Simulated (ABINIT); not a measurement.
# K2PtC2 (P-3m1): changed settings of a GW run in ABINIT

What do changed inputs do to GW on K2PtC2 (P-3m1)?

Calculated with ABINIT 10.8.3; LDA and many-body steps on it, plane waves.

Report form: the programs' logs are mostly left out.

### Step 1. The structure

It takes space group P-3m1 (No. 164, trigonal). The conventional cell has a = 5.138 Å, b = 5.138 Å, c = 5.195 Å, α = 90.00°, β = 90.00°, γ = 120.00°. K has 6 C at 3.01 to 3.46 Å and 3 Pt at 3.30 Å nearest. Nearest to Pt lie 4 C at 1.96 to 3.23 Å and 6 K at 3.30 Å. Nearest to C lie 1 C at 1.27 Å and 2 Pt at 1.96 to 3.23 Å and 6 K at 3.01 to 3.46 Å. Farther neighbours are not listed.

The cell and positions are those that the Materials Project relaxed with its own functionals (PBE, PBE+U or r2SCAN), kept fixed. Spin-orbit coupling is left out unless a step names it.

### Step 2. Screening, 3×3×2 mesh, 61 bands, screening to 87.1 eV

This step: ABINIT 10.8.3; RPA screening on LDA, plane waves, norm-conserving pseudopotentials.

The RPA dielectric matrix is built and inverted for each q.

Input file run.abi:

```
acell 3*1.0 Angstrom
rprim 
  5.138339320813 -0.000000000003 0.000000000000
  -2.569169660404 4.449932385090 0.000000000000
  0.000000000000 0.000000000000 5.194543300000
ntypat 3
znucl 19 78 6
natom 5
typat 1 1 2 3 3
xred 
  0.333333333333 0.666666666667 0.778237730000
  0.666666666667 0.333333333333 0.221762270000
  0.000000000000 0.000000000000 0.500000000000
  0.000000000000 0.000000000000 0.877886530000
  0.000000000000 0.000000000000 0.122113470000
pp_dirpath "pseudos"
pseudos "K.upf, Pt.upf, C.upf"
ecut 37
ngkpt 3 3 2
nshiftk 1
shiftk 0 0 0
kptopt 1
chksymbreak 0
istwfk *1
occopt 1
irdwfk 1
optdriver 3
nband 61
ecuteps 3.2
inclvkb 2
awtr 1
symchi 1
indata_prefix "in"
outdata_prefix "out"
tmpdata_prefix "tmp"
```

Run with:

```
$ OMP_NUM_THREADS=1 mpirun -n 4 abinit run.abi > log
```

Run time: 21 s. Hardware: 4 MPI ranks of Arm Neoverse V1, shared host; peak memory 1.1 GiB; 83 s of CPU time.

Numbers from this step:

| Item | Value |
| --- | --- |
| ε∞ with local fields, on this mesh, along the program's q direction | 28.45 |
| the same without local fields | 35.62 |
| plasma frequency | 22.60 eV |
| plane waves in the screening matrix | 211 |

Local fields lower ε∞ by 20 %. On a Γ-centred mesh this coarse the value itself is usually too large, while a short band sum pulls it down.

### Step 3. Base

The self-energy is evaluated for the states that the input lists, and the levels follow from it, in one-shot runs by the linearised quasiparticle equation.

This step: G0W0 on LDA, plane waves, norm-conserving pseudopotentials.

Changes to run.abi since step 2:

```diff
@@ -26,8 +26,19 @@
 irdwfk 1
-optdriver 3
+optdriver 4
 nband 61
+gwcalctyp 0
+ecutsigx 37
+symsigma 1
+nkptgw 3
+kptgw 
+  0.0000000000 0.0000000000 0.5000000000
+  0.3333333333 0.0000000000 0.5000000000
+  0.0000000000 0.0000000000 0.0000000000
+bdgw 
+  21 24
+  21 24
+  21 24
 ecuteps 3.2
-inclvkb 2
-awtr 1
-symchi 1
+irdscr 1
+ppmodel 1
 indata_prefix "in"
```

The job ended after 8.8 s (4 MPI ranks; peak memory 0.8 GiB).

This step gave:

| Property | Result |
| --- | --- |
| G0W0 gap on the points computed | 1.919 eV |
| starting gap on the mesh | 1.142 eV |
| k of the valence top | 0, 0, 0.5 |
| k of the conduction bottom | 0.3333, 0, 0.5 |
| Z at the valence top | 0.768 |
| Z at the conduction bottom | 0.807 |
| least direct G0W0 gap on the computed points | 1.952 eV |

The gap on the mesh goes from 1.14 eV to 1.92 eV, a correction of +0.78 eV.

### Step 4. No symmetry in the self-energy

Changes to run.abi since step 3:

```diff
@@ -30,3 +30,3 @@
 ecutsigx 37
-symsigma 1
+symsigma 0
 nkptgw 3
```

Wall time 15 s (4 MPI ranks); peak memory 0.88 GiB; 60 s of CPU time.

Numbers from this step:

```
G0W0 gap on the points computed              : 1.919 eV
starting gap on the mesh                     : 1.142 eV
k of the valence top                         : 0, 0, 0.5
k of the conduction bottom                   : 0.3333, 0, 0.5
Z at the valence top                         : 0.768
Z at the conduction bottom                   : 0.807
least direct G0W0 gap on the computed points : 1.952 eV
```

Against G0W0 in ABINIT (3×3×2 mesh, 61 bands, screening to 87.1 eV, Godby-Needs plasmon pole), the gap moves by +0.000 eV.

### Step 5. Broadening of the poles

Changes to run.abi since step 4:

```diff
@@ -30,3 +30,3 @@
 ecutsigx 37
-symsigma 0
+symsigma 1
 nkptgw 3
@@ -43,2 +43,3 @@
 ppmodel 1
+zcut 1.0 eV
 indata_prefix "in"
```

Wall time 8.7 s (4 MPI ranks); peak memory 0.8 GiB; 34 s of CPU time.

Numbers from this step:

- G0W0 gap on the points computed: 1.919 eV
- starting gap on the mesh: 1.142 eV
- k of the valence top: 0, 0, 0.5
- k of the conduction bottom: 0.3333, 0, 0.5
- least direct G0W0 gap on the computed points: 1.953 eV

Against G0W0 in ABINIT (3×3×2 mesh, 61 bands, screening to 87.1 eV, Godby-Needs plasmon pole), the gap moves by +0.000 eV.

### Step 6. Fewer bands in the self-energy

Changes to run.abi since step 5:

```diff
@@ -27,3 +27,3 @@
 optdriver 4
-nband 61
+nband 42
 gwcalctyp 0
@@ -43,3 +43,2 @@
 ppmodel 1
-zcut 1.0 eV
 indata_prefix "in"
```

Run time: 7.7 s. Hardware: 4 MPI ranks; peak memory 0.75 GiB; 30 s of CPU time.

Numbers from this step:

```yaml
g0w0_gap_on_the_points_computed: 2.003 eV
starting_gap_on_the_mesh: 1.142 eV
k_of_the_valence_top: 0, 0, 0.5
k_of_the_conduction_bottom: 0.3333, 0, 0.5
z_at_the_valence_top: 0.773
z_at_the_conduction_bottom: 0.814
least_direct_g0w0_gap_on_the_computed_points: 2.037 eV
```

### Step 7. Exchange cutoff

Changes to run.abi since step 6:

```diff
@@ -27,5 +27,5 @@
 optdriver 4
-nband 42
+nband 61
 gwcalctyp 0
-ecutsigx 37
+ecutsigx 11.1
 symsigma 1
```

Wall time 7.9 s (4 MPI ranks); peak memory 0.76 GiB.

This step gave:

| Item | Value |
| --- | --- |
| G0W0 gap on the points computed | 1.721 eV |
| starting gap on the mesh | 1.142 eV |
| k of the valence top | 0, 0, 0.5 |
| k of the conduction bottom | 0.3333, 0, 0.5 |
| Z at the valence top | 0.768 |
| Z at the conduction bottom | 0.807 |
| least direct G0W0 gap on the computed points | 1.758 eV |

### Step 8. Screening cutoff above the file's

Changes to run.abi since step 7:

```diff
@@ -29,3 +29,3 @@
 gwcalctyp 0
-ecutsigx 11.1
+ecutsigx 37
 symsigma 1
@@ -40,3 +40,3 @@
   21 24
-ecuteps 3.2
+ecuteps 12.8
 irdscr 1
```

It took 8.8 s on 4 MPI ranks; peak memory 0.8 GiB; 35 s of CPU time.

The run ended normally, though the input holds a fault or crude settings.

The fault put into this input: screening cutoff above the file's. It printed a gap of 1.92 eV, the value of the sound run: the program fell back on what its files hold, so an unchanged gap is no proof of convergence.

### Step 9. More bands than the file holds

Changes to run.abi since step 8:

```diff
@@ -27,3 +27,3 @@
 optdriver 4
-nband 61
+nband 183
 gwcalctyp 0
@@ -40,3 +40,3 @@
   21 24
-ecuteps 12.8
+ecuteps 3.2
 irdscr 1
```

The job ended after 3 s (4 MPI ranks; peak memory 0.06 GiB).

The run stopped with an error after 3 s.

The program's words: Number of bands stored WFK file is less than required. WFK mband: 67, self-energy nband: 183

The fault put into this input: more bands than the file holds.

### Step 10. The runs together

Times are wall times on 4 MPI ranks of Arm Neoverse V1, shared host, good to a factor of about two. A run's time includes the screening step that it read.

| run | mesh | bands | screening cutoff (eV) | DFT gap (eV) | gap on the mesh (eV) | direct (eV) | ε∞ used | time |
| --- | --- | --- | --- | --- | --- | --- | --- | --- |
| base | 3×3×2 | 61 | 87.1 | 1.142 | 1.919 | 1.952 | 28.45 | 30 s |
| no symmetry in the self-energy | 3×3×2 | 61 | 87.1 | 1.142 | 1.919 | 1.952 | 28.45 | 36 s |
| broadening of the poles | 3×3×2 | 61 | 87.1 | 1.142 | 1.919 | 1.953 | 28.45 | 29 s |
| fewer bands in the self-energy | 3×3×2 | 42 | 87.1 | 1.142 | 2.003 | 2.037 | 28.45 | 28 s |
| exchange cutoff | 3×3×2 | 61 | 87.1 | 1.142 | 1.721 | 1.758 | 28.45 | 29 s |

### Step 11. Results

- base: 1.919 eV
- no symmetry in the self-energy: 1.919 eV
- broadening of the poles: 1.919 eV
- fewer bands in the self-energy: 2.003 eV
- exchange cutoff: 1.721 eV
- known limits: not at the basis limit; mesh may overstate the screening; no spin polarisation; d states lean on the start; no spin-orbit coupling; coarse k mesh

In words: No symmetry in the self-energy: no change against base (keys changed: symsigma). Broadening of the poles: no change against base (keys changed: zcut). Fewer bands in the self-energy: +0.084 eV against base (keys changed: nband). Exchange cutoff: −0.198 eV against base (keys changed: ecutsigx). Bands and cutoff are finite, so the gap is not at the basis limit. The miss can reach some tenths of an eV and take either sign; the mesh is an error of its own. In the G0W0 runs levels were corrected at 3 k points alone, so a gap called «on the mesh» is the least over those, and an edge elsewhere would be missed. The 3×3×2 mesh is coarse for this cell, which bears on the long-range parts of exchange and screening. For the LDA start: The RPA ε∞ on this mesh reaches over 25; with a narrow direct gap a coarse mesh can overstate it, and the correction is then too small. The runs have no spin polarisation. For a closed low-spin shell that is the natural state; where a d or f shell is open it is a constraint, and the gap is then not the crystal's own. With d states at the gap, one-shot GW leans hard on its start. The many-body steps are scalar-relativistic: spin-orbit coupling is not in them.

[Paths, hosts, dates, memory and timing lines, banners, echoed tables and standing remarks are left out of the program output.]

[Logs are printed without paths, hosts, clocks, repeated set-up lines and the standing remarks that a program may print on its own settings, such as how far it seeks lower states.]

[Runs of the session that timed out or met a known fault of the program may be left out.]

[Hosts, paths, dates, database ids (printed as entryN), source tags and the programs' standing remarks are cut or masked in the printed files.]

[G0W0 gaps are taken among the corrected bands and points alone; a level outside them can change the order at an edge.]

[Where the unnamed code stands beside ABINIT at settings called matched, ABINIT's density can come from a denser mesh and the files from another edition; pairs whose starting gaps differed by over 0.03 eV were left out, so agreement reads better than it is.]
